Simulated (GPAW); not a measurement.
## How the form of the self-energy moves the gap of AlN (F-43m)

Aim: compare treatments of exchange, screening and correlation for the gap of AlN (F-43m).

Method: LDA and many-body steps on it, plane waves, in GPAW 26.7.0.

Most raw output is cut from this account.

## 1. Set-up

Symmetry: F-43m, No. 216, cubic system. The conventional cell has a = 4.368 Å, b = 4.368 Å, c = 4.368 Å, α = 90.00°, β = 90.00°, γ = 90.00°. Nearest to Al lie 4 N at 1.89 Å. N has 4 Al at 1.89 Å nearest. Farther neighbours and most contacts between anions are not listed.

Coordinates:

```
Al N
1.0
     0.00000    2.18399    2.18399
     2.18399    0.00000    2.18399
     2.18399    2.18399    0.00000
Al N
1 1
Direct
  0.00000 0.00000 0.00000
  0.75000 0.75000 0.75000
```

The cell and positions are those that the Materials Project relaxed with its own functionals (PBE, PBE+U or r2SCAN), kept fixed. This is not the form that AlN usually takes at ambient conditions.

## 2. Empty states on the mesh, 6×6×6 mesh, 119 bands

This step: GPAW 26.7.0; DFT, LDA, plane waves, PAW.

The sums over transitions need many empty states on a uniform mesh; this step solves for them.

The input, run.py:

```python
import json
import numpy as np
from gpaw.mpi import world
from gpaw import GPAW

calc = GPAW('gs.gpw').fixed_density(kpts={'size': (6, 6, 6), 'gamma': True},
    parallel={'domain': 1, 'band': 1},
    txt='nscf.txt')
calc.diagonalize_full_hamiltonian(nbands=119)
calc.write('full.gpw', mode='all')
res = {}
kpts = calc.get_ibz_k_points()
res['kpts'] = kpts
res['eigenvalues'] = [calc.get_eigenvalues(kpt=k) for k in range(len(kpts))]
res['n_electrons'] = calc.get_number_of_electrons()

if world.rank == 0:
    with open('result.json', 'w') as f:
        json.dump(res, f, default=lambda x: x.tolist())
```

Launch:

```console
$ mpirun -n 8 gpaw python run.py
```

Elapsed: 4.5 s, on 8 MPI ranks of Intel Xeon Platinum 8488C (Sapphire Rapids), shared host; peak memory 1.6 GiB; 33 s of CPU time.

Numbers from this step:

```
gap                                                           : 3.236 eV
k of the valence top                                          : 0, 0, 0
k of the conduction bottom                                    : 0.5, 0.5, 0
least direct gap                                              : 4.250 eV
k points computed                                             : 16
lowest point of the top converged band, above the valence top : 165.0854 eV
```

On this mesh the gap is 3.236 eV.

## 3. G0W0, Godby-Needs plasmon pole

Now the one-shot GW correction: screening in the RPA, then the self-energy of the levels asked for.

This step: G0W0 with a vertex from the rALDA kernel on LDA, plane waves, PAW.

The input, run.py:

```python
import json
import numpy as np
from gpaw.mpi import world
from gpaw.response.g0w0 import G0W0

gw = G0W0('full.gpw',
    filename='gw',
    kpts=[0, 12],
    bands=(2, 6),
    ecut=175,
    nbands=109,
    integrate_gamma='WS',
    ppa=True,
    xc='rALDA',
    fxc_mode=None,
    fxc_modes=['GWP', 'GWS', 'GWG'],
    do_GW_too=True)
gw.calculate()
res = {mode: {k: v for k, v in r.items() if k != 'sigma_eskwn'}
       for mode, r in gw.all_results.items()}

if world.rank == 0:
    with open('result.json', 'w') as f:
        json.dump(res, f, default=lambda x: x.tolist())
```

Launch:

```console
$ mpirun -n 8 gpaw python run.py
```

The job ended after 96 s (8 MPI ranks; peak memory 3 GiB).

Numbers from this step:

```
gap with the vertex in the polarisability    : 4.508 eV
gap with the vertex in the self-energy       : 5.088 eV
gap with the vertex in both                  : 4.902 eV
G0W0 gap on the points computed              : 4.722 eV
least direct G0W0 gap on the computed points : 5.828 eV
Z at the valence top                         : 0.7895
Z at the conduction bottom                   : 0.8384
starting gap on the mesh                     : 3.236 eV
k of the valence top                         : 0, 0, 0
k of the conduction bottom                   : 0.5, 0.5, 0
```

The gap on the mesh goes from 3.24 eV to 4.72 eV, a correction of +1.49 eV.

## 4. G0W0 with rALDA vertex

run.py, as its differences from that of step 3:

```diff
@@ -9,4 +9,4 @@
     bands=(2, 6),
-    ecut=175,
-    nbands=109,
+    ecut=105,
+    nbands=50,
     integrate_gamma='WS',
@@ -14,5 +14,3 @@
     xc='rALDA',
-    fxc_mode=None,
-    fxc_modes=['GWP', 'GWS', 'GWG'],
-    do_GW_too=True)
+    fxc_mode='GWG')
 gw.calculate()
```

Launch:

```console
$ mpirun -n 8 gpaw python run.py
```

The job ended after 24 s (8 MPI ranks; peak memory 2.5 GiB; 3.2 min of CPU time).

This step gave:

```yaml
quasiparticle_gap_on_the_points_computed: 4.759 eV
least_direct_quasiparticle_gap_on_the_computed_points: 5.787 eV
z_at_the_valence_top: 0.7963
z_at_the_conduction_bottom: 0.8496
starting_gap_on_the_mesh: 3.236 eV
k_of_the_valence_top: 0, 0, 0
k_of_the_conduction_bottom: 0.5, 0.5, 0
```

Against G0W0 in GPAW (6×6×6 mesh, 109 bands, screening to 175 eV, Godby-Needs plasmon pole), the gap moves by +0.037 eV.

## 5. The runs together

Times are wall times on 8 MPI ranks of Intel Xeon Platinum 8488C (Sapphire Rapids), shared host, good to a factor of about two.

| run | mesh | bands | screening cutoff (eV) | DFT gap (eV) | gap on the mesh (eV) | direct (eV) | time |
| --- | --- | --- | --- | --- | --- | --- | --- |
| G0W0, Godby-Needs plasmon pole | 6×6×6 | 109 | 175 | 3.236 | 4.722 | 5.828 | 96 s |
| G0W0 with rALDA vertex | 6×6×6 | 50 | 105 | 3.236 | 4.759 | 5.787 | 24 s |

## 6. Results

- G0W0, Godby-Needs plasmon pole: 4.722 eV
- G0W0 with rALDA vertex: 4.759 eV
- known limits: not at the basis limit

What this shows: G0W0 with rALDA vertex: +0.037 eV against G0W0, Godby-Needs plasmon pole, at other bands or cutoff, so not like for like. With the rALDA kernel as a vertex the gap is 4.51 eV (in the polarisability), 5.09 eV (in the self-energy) and 4.90 eV (in both), against 4.72 eV without. Bands and cutoff are finite, so the gap is not at the basis limit. The miss can reach some tenths of an eV and take either sign; the mesh is an error of its own. These stock PAW sets were not made for GW. In the G0W0 runs levels were corrected at 2 k points alone, so a gap called «on the mesh» is the least over those, and an edge elsewhere would be missed.

[Paths, hosts, dates, memory and timing lines, banners, echoed tables and standing remarks are left out of the program output.]

[Logs are printed without paths, hosts, clocks, repeated set-up lines and the standing remarks that a program may print on its own settings, such as how far it seeks lower states.]

[Runs of the session that timed out or met a known fault of the program may be left out.]

[Hosts, paths, dates, database ids (printed as entryN), source tags and the programs' standing remarks are cut or masked in the printed files.]
